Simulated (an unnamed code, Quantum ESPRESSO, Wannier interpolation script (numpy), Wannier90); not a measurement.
# Do two codes agree on the Hall response of NbRu?, part 2 of 2

Aim: run one cell of NbRu through two programs and see how far the Hall conductivities agree.

unnamed code, and Quantum ESPRESSO with Wannier90; PBE, plane waves, spinors with spin–orbit coupling; Wannier interpolation.

So far. Step 4 (Berry-phase sums): On the meshes from coarse to fine the spin Hall component z:xy at 300 K reads 252, 144 and 164 (hbar/e) S/cm. The last step changes it by about 12 %, so the sum is not converged. Step 5 (Self-consistent run, Quantum ESPRESSO): The run, held to time reversal, converged; its Fermi energy lies at 20.18 eV on this program's zero.

## Step 9: Interpolation on dense meshes

Level of this step: Wannier interpolation of PBE plane-wave DFT on spinors with spin-orbit coupling, PseudoDojo norm-conserving fully relativistic potentials; rigid bands, intrinsic parts (Wannier interpolation script (numpy)).

The same sums are made on Wannier90's model.

A script takes Wannier90's subspace and gauge as they are, with no iterations of its own, and reads the exact spin matrices. Pairs of states closer than 0.02 eV are damped in the spin and orbital sums (the key broadening serves the optics alone). Meshes are rounded to multiples of the Wannier mesh, and the results are averaged over the point group, which imposes its zeros and equalities. 

berry.in

```
seed = w
model = wannier90
reduce_mesh = true
fermi_energy = 20.17937
temperature = 300
threads = 2
electrons = 13
meshes = 15 15 9  30 30 18  50 50 30
outer_window = 12.98 61.29
frozen_window = 12.98 23.18
broadening = 0.1
```

Started as:

```
$ python berry.py berry.in
```

Output:

```text
Wannier interpolation of Berry-phase quantities

 bands 74, functions 36, k-points 75 (5 5 3), neighbours 12
 states in the outer window: 68 to 72; frozen: 18 to 24
 subspace: Omega_I = 31.4838 A^2 [...]; least singular value of the projections 5.00e-02; [...]; share on the trial orbitals 0.9731
 total spread 53.3858 A^2
   n      centre (A)                     spread (A^2)
   1    0.0000    0.0000    0.0000     2.2941
   2    0.0000    0.0000    0.0000     2.2941
   3    0.0000    0.0000    0.0000     2.2517
   4    0.0000    0.0000    0.0000     2.2517
   5    0.0000    0.0000    0.0000     2.2936
   6    0.0000    0.0000    0.0000     2.2936
[...]
sums are averaged over 8 operations of the point group (4 with time reversal)
 Fermi level of the model for 13 electrons at 300 K: 20.1814 eV (+2 meV from the typed one)
 model ready after 6 s

 anomalous Hall conductivity at the Fermi level (S/cm)
   mesh            T = 0: yz          zx          xy    |  T: yz          zx          xy       seconds   points summed
   15   15    9          0.0         0.0         0.0  |         0.0         0.0         0.0       2.7      2025
   30   30   18          0.0         0.0         0.0  |         0.0         0.0         0.0       6.3      5100
   50   50   30          0.0         0.0         0.0  |         0.0         0.0         0.0      26.6     21150
 mesh 15 15 9: spin Hall z:xy x:yz y:zx     246.8     625.5     -81.2; orbital    3074.0    4566.9    2409.8; Nernst   0.000   0.000   0.000
 mesh 30 30 18: spin Hall z:xy x:yz y:zx     110.1     308.2     -48.6; orbital    3738.9    4727.0    2814.2; Nernst   0.000   0.000   0.000
 mesh 50 50 30: spin Hall z:xy x:yz y:zx     132.3     400.6      -5.7; orbital    3693.4    4635.9    2565.1; Nernst   0.000   0.000   0.000
 largest part removed by the averaging on the shifted mesh 15 15 9 (noise of model and mesh): ahc 0, shc 127, ohc 887

 at the Fermi level, T = 300 K: states below 13.002, density of states 2.613 /eV a cell
[...]
plasma energies xx yy zz (eV):    6.701    6.732    7.045
[...]
spin Hall conductivity ((hbar/e) S/cm); rows current, columns field
   x         0.0       -9.0        0.0
             9.4        0.0      400.6
             0.0     -438.9        0.0
   y         0.9        0.0       13.3
             0.0        1.1        0.0
            -5.7        0.0        0.3
   z         0.0      132.3        0.0
          -147.0        0.0       18.5
             0.0      -15.2        0.0
 orbital (atom-centred) Hall conductivity ((hbar/e) S/cm); rows current, columns field
   x         0.0       40.2        0.0
             9.7        0.0     4635.9
             0.0    -5019.6        0.0
   y        12.9        0.0    -2313.2
             0.0      -15.1        0.0
          2565.1        0.0      -29.5
   z         0.0     3693.4        0.0
         -3155.7        0.0        3.3
             0.0      -66.4        0.0
[...]
done after 41 s
```

The job ended after 42 s (2 threads of Arm Neoverse V2, shared host; peak memory 0.42 GiB; 80 s of CPU time).

The model follows the run's bands within 1.5 eV of the Fermi energy to 17 meV r.m.s. and 74 meV at worst, inside the 50 and 400 meV that were set as limits.

On the meshes from coarse to fine the spin Hall component z:xy at 300 K reads 247, 110 and 132 (hbar/e) S/cm. The last step changes it by about 17 %, so the sum is not converged.

## Step 10: Side by side

Potentials: norm-conserving in the unnamed code, norm-conserving in Quantum ESPRESSO (the same PseudoDojo files). Cutoffs 910 and 1156.5 eV, self-consistent meshes 8×8×5 and 8×8×5, smearing 0.05 and 0.136 eV.

| quantity | unnamed code | Quantum ESPRESSO |
| --- | --- | --- |
| spin Hall conductivity ((hbar/e) S/cm) | 164 | 132 |
| miss along the path near the Fermi energy, r.m.s. (eV) | 0.02481 | 0.0174 |

The runs together, line x:yz. The spin Hall conductivity, x:yz by shift of the Fermi energy, zero at the neutral filling; values in (hbar/e) S/cm:

| shift of the Fermi energy (eV) | unnamed code | Quantum ESPRESSO |
| --- | --- | --- |
| -1.50 | -591 | -595 |
| -1.40 | -478 | -460 |
| -1.35 | -374 | -352 |
| -1.25 | -260 | -281 |
| -1.20 | -250 | -268 |
| -1.10 | -257 | -267 |
| -1.00 | -196 | -252 |
| -0.95 | -156 | -203 |
| -0.85 | -138 | -135 |
| -0.75 | -111 | -102 |
| -0.70 | -124 | -120 |
| -0.60 | -139 | -139 |
| -0.55 | -158 | -127 |
| -0.45 | -40 | -54.7 |
| -0.35 | -0.9 | -9.4 |
| -0.30 | 5.4 | 15.8 |
| -0.20 | 98.8 | 63.7 |
| -0.10 | 252 | 248 |
| -0.05 | 330 | 326 |
| 0.00 | 412 | 401 |
| 0.05 | 415 | 416 |
| 0.10 | 369 | 368 |
| 0.20 | 269 | 256 |
| 0.30 | 173 | 169 |
| 0.35 | 135 | 146 |
| 0.45 | 116 | 126 |
| 0.55 | 81.4 | 105 |
| 0.60 | 72.9 | 86.2 |
| 0.70 | 121 | 124 |
| 0.75 | 190 | 193 |
| 0.85 | 200 | 198 |
| 0.95 | 110 | 108 |
| 1.00 | 84.9 | 89 |
| 1.10 | 47.1 | 57.6 |
| 1.20 | 56.1 | 68.6 |
| 1.25 | 24.9 | 58.7 |
| 1.35 | 21.3 | 30 |
| 1.40 | 39.4 | 37.3 |
| 1.50 | 79.1 | 78.7 |

## Step 11: What came out

* spin Hall conductivity, the unnamed code: 164 (hbar/e) S/cm
* spin Hall conductivity, Quantum ESPRESSO: 132 (hbar/e) S/cm

In words: The spin Hall conductivities, 164 and 132, differ by 20 % of the larger, more than the last mesh step of either sum. The cause can lie in the models or in the self-consistent states themselves; these runs don't tell which. In doubt for the unnamed code: the spin Hall value (not converged in the mesh; on the coarsest mesh the averaging over the point group removed a part that isn't small against it). In doubt for Quantum ESPRESSO: the spin Hall value (not converged in the mesh; on the coarsest mesh the averaging over the point group removed a part that isn't small against it). Over the scan the two curves (x:yz) lie furthest apart at a shift of -1.00 eV (-196 against -252), which is 9.5 % of the larger curve's peak. Both models are summed by one script on like meshes, so this tests the states and the Wannier functions, not the sum. The spin operators differ too: projected for the unnamed code, exact for Quantum ESPRESSO. postw90, at 0 K, on coarse meshes and at the typed Fermi energy, gives a spin Hall component z:xy of 163 on 15×15×9; sums at 0 K on such meshes scatter, so these are rough checks. The orbital Hall values in the logs, 3913 and 3693, use the same shells but different trial orbitals. Only the intrinsic part is computed; wherever there are carriers, scattering adds side-jump and skew parts of either sign. The cell comes from a database of computed structures and need not be a phase that has been made.

[Logs and program files are shortened in this print: banners, set-up blocks, solver, clock and traceback lines can be left out without a mark of their own.]

[Logs are printed without paths, hosts, clocks, repeated set-up lines and the standing remarks that a program may print on its own settings, such as how far it seeks lower states.]

[Hosts, paths, dates, database ids (printed as entryN), source tags and the programs' standing remarks are cut or masked in the printed files.]

[Where a cell is said to come from a database of computed structures, the database is the Materials Project.]

[Lattice constants of own cells that a recipe calls measured were typed without a cited source.]

[This study's Quantum ESPRESSO runs used version 7.5.]
